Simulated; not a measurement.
# Zero-point energy, heat capacity and entropy of ScZn at 100 K from the phonons of a 2×2×2 mesh

## Sixteen atoms instead of a dense mesh

I want the vibrational part of the free energy of ScZn, the quantity that shifts the balance between competing phases as temperature rises. The compound has the cubic CsCl structure, with two atoms in the cell. A supercell of eight cells, sixteen atoms in all, is a cheap way to get phonons. Without any interpolation it gives the frequencies at only four distinct wavevectors: the zone centre Γ and the boundary points X, M and R. Before relying on so few, I check by hand what they give at 100 K against a dense sum.

## From one oscillator to the mesh

In the harmonic approximation each phonon mode is an independent oscillator with mean energy

ħω[½ + 1/(eˣ − 1)], x = ħω/(k_B T).

The first term is the zero-point energy. Differentiating with respect to T gives the heat capacity of the mode, and integrating C/T from zero temperature gives its entropy:

C = k_B x²eˣ/(eˣ − 1)²

S = k_B[x/(eˣ − 1) − ln(1 − e⁻ˣ)]

For the crystal I need the average of each function over the Brillouin zone, summed over the 3n branches. Here I make the main approximation and replace the average by a weighted sum over the mesh. For any of the three functions f, the value per atom is

(1/8n) Σ_q w_q Σ_j f(ω_j(q)),

where w_q is the number of equivalent points in the star of q. The weights 1, 3, 3 and 1 add up to 8. These are the modes of the supercell folded back to its own zone centre, 24n = 48 in number.

| quantity | symbol | value | unit | origin |
| --- | --- | --- | --- | --- |
| temperature | T | 100 | K | chosen condition |
| atoms in the cell | n | 2 | – | from the cell |

Constants: 0.12398 meV per cm⁻¹; R = 8.3145 J/(mol K).

The runs behind the computed values (settings):

| task | program | k mesh | q mesh or supercell | cutoff | occupations | volume an atom (Å³) | gap on the mesh (eV) |
| --- | --- | --- | --- | --- | --- | --- | --- |
| phonons by linear response | unnamed code | 12×12×12 | 4×4×4 | 420 eV | methfessel-paxton 0.2 eV | 17.991 | none |

Computed frequencies (cm⁻¹) at the irreducible points of the 2×2×2 mesh; q in units of the reciprocal lattice vectors; no macroscopic field at q = 0, where the three acoustic modes are set to zero (computed: unnamed code, DFT PBEsol, scalar-relativistic, plane waves, PAW; PAW set soft_1):

| q | points in the star | mode 1 | mode 2 | mode 3 | mode 4 | mode 5 | mode 6 |
| --- | --- | --- | --- | --- | --- | --- | --- |
| (0, 0, 0) | 1 | 0 | 0 | 0 | 202.7 | 202.7 | 202.7 |
| (0, 0, 0.5) | 3 | 119.4 | 137.8 | 137.8 | 169.9 | 169.9 | 221.2 |
| (0, 0.5, 0.5) | 3 | 48.73 | 48.73 | 112.0 | 140.8 | 248.6 | 248.6 |
| (0.5, 0.5, 0.5) | 1 | 115.1 | 115.1 | 115.1 | 224.9 | 224.9 | 224.9 |

ScZn is a metal, so its electrons screen the macroscopic field and the three optical modes at Γ stay degenerate.

## Sums at each point

With wavenumbers in cm⁻¹ and T in K, x = 1.4388 ν̃/T. For an optical mode at Γ, x is about 2.9, and the mode contributes about 0.51 k_B to the heat capacity and 0.22 k_B to the entropy. I treat every mode of non-zero frequency in this way and add them up point by point. The sums were taken before the frequencies were rounded, so a last digit can differ by one.

Sums over the modes of non-zero frequency at each point, with x = 1.4388 ν̃/T (arithmetic):

| points in the star | Σ ν̃ (cm⁻¹) | Σ C/k_B | Σ S/k_B |
| --- | --- | --- | --- |
| 1 | 608.0 | 1.544 | 0.6680 |
| 3 | 956.1 | 3.943 | 2.328 |
| 3 | 847.5 | 4.205 | 4.087 |
| 1 | 1020 | 3.737 | 2.324 |

## Zero-point energy

Each mode adds ½hcν̃. The three acoustic modes at Γ add nothing, although they stand for an eighth of the zone in which the acoustic frequencies are mostly not zero. I accept that for now, knowing that it makes the estimate too low.

Z = ½ × 0.12398 meV cm × (1 × 608.0 + 3 × 956.1 + 3 × 847.5 + 1 × 1020) cm⁻¹ / (8 × 2) = 27.27 meV per atom

## Heat capacity

If I drop the zero-frequency modes, I get

C′ = 8.3145 J/(mol K) × (1 × 1.544 + 3 × 3.943 + 3 × 4.205 + 1 × 3.737) / (8 × 2) = 15.45 J/(mol K)

per mole of atoms. Dropping them is poor physics, because C tends to k_B, not to zero, as x → 0. Long acoustic waves are nearly classical at 100 K, so I give each of the three modes its full k_B:

C_V = 15.45 J/(mol K) + 3 × 8.3145 J/(mol K) / (8 × 2) = 17.01 J/(mol K)

## Entropy

The same limit cannot be used for the entropy, which grows as −ln x. In the true zone average this is harmless, since the volume around Γ shrinks faster than the logarithm grows, but a single mesh point at x = 0 gives infinity. I therefore leave the three modes out and scale the other 45 up to 48, which assigns the missing modes the average entropy of the rest:

S = 8.3145 J/(mol K) × (1 × 0.6680 + 3 × 2.328 + 3 × 4.087 + 1 × 2.324) / (8 × 2) × 48/45 = 12.33 J/(mol K)

| step | symbol | value | unit |
| --- | --- | --- | --- |
| zero-point energy an atom | Z | 27.27 | meV |
| heat capacity a mole of atoms, zero-frequency modes dropped | C' | 15.45 | J/(mol K) |
| heat capacity with the three acoustic modes at q = 0 counted as classical | C_V | 17.01 | J/(mol K) |
| entropy a mole of atoms, renormalised to 3N modes | S | 12.33 | J/(mol K) |

## Against the dense sum

The reference is a harmonic sum over a dense mesh, interpolated from phonons computed with PBEsol on a 4×4×4 mesh. That mesh contains all four of my points, so the comparison tests the sampling and not the functional.

| quantity | estimate | reference | unit | estimate less reference |
| --- | --- | --- | --- | --- |
| zero-point energy, against the sum over a dense mesh interpolated from the 4×4×4 mesh | 27.27 | 28.27 (a) | meV | −1.0 (−3.5 %) |
| heat capacity without the zero-frequency modes, against the sum over a dense mesh interpolated from the 4×4×4 mesh | 15.45 | 16.84 (a) | J/(mol K) | −1.4 (−8.3 %) |
| heat capacity with them, against the sum over a dense mesh interpolated from the 4×4×4 mesh | 17.01 | 16.84 (a) | J/(mol K) | +0.17 (+1.0 %) |
| entropy, against the sum over a dense mesh interpolated from the 4×4×4 mesh | 12.33 | 12.33 (a) | J/(mol K) | 0 (+0.0 %) |

(a) Full calculation: unnamed code, DFT PBEsol, scalar-relativistic, plane waves, PAW; PAW set soft_1.

The zero-point energy is 1.0 meV too low, and the neglected acoustic modes can explain most of that. The region that Γ represents is a cube whose points lie, on average, about as far out as the midpoint between Γ and X. A branch rising like a sine has reached about 0.7 of its boundary value there. The three lowest modes at X lie between 119.4 and 137.8 cm⁻¹, which suggests a mean near 90 cm⁻¹ in the cube. Three modes of that frequency would add about 1 meV per atom. This is somewhat generous, because the branches running towards M are softer.

The same argument fits the heat capacity. For small x, C/k_B ≈ 1 − x²/12. At 90 cm⁻¹, x is about 1.3, so the classical value is too high by roughly 0.14 k_B per mode, or 0.2 J/(mol K) in total. The estimate is in fact 0.17 J/(mol K) too high. Dropping the modes altogether costs 8.3 %.

The entropy agrees to every printed digit, but this rests on cancelling errors. At x ≈ 1.3 a mode carries about 0.8 k_B, while my scaling gave each missing mode only about 0.5 k_B. That alone should leave the estimate at least 0.5 J/(mol K), or 4 %, too low, so the other modes, taken together, must overstate the entropy by as much. The full calculation shows that the excess comes from M. Its soft pair at 48.73 cm⁻¹ stands for three eighths of the zone, yet in most of that region the same branches lie well above the M value. X and R err the other way and understate the entropy of their regions, and the excess at M happens to cancel all these shortfalls.

The soft pair also limits how far either sum can be trusted for the real metal. Since S depends only on T/ω, dS/d ln ω = −C for each mode. An error of 10 % in this frequency, which is plausible for a soft mode in a metal, moves my entropy by about 0.3 J/(mol K).

For ScZn at 100 K, then, the four points are good enough for a zero-point energy within 4 % and for a heat capacity within about 1 %, provided the acoustic modes at Γ are counted as classical. For the entropy I would trust this mesh to a few per cent, not to the digits of the table. A reliable entropy needs a denser mesh, one that resolves both the acoustic branches near Γ and the soft branches around M.

Measured cost of this study's runs, whether or not they are used above (PBEsol, ScZn, 2 atoms, k-mesh 12×12×12, cutoff 420 eV), all on 4 threads of Arm Neoverse V1, shared host:

| run | q-mesh | runs | wall time |
| --- | --- | --- | --- |
| cell relaxation | – | 2 | 4 to 5.6 s each |
| DFPT phonons | 4×4×4 | 1 | 4.6 min |

[Starting structures of one or more of these runs were taken from the Crystallography Open Database.]
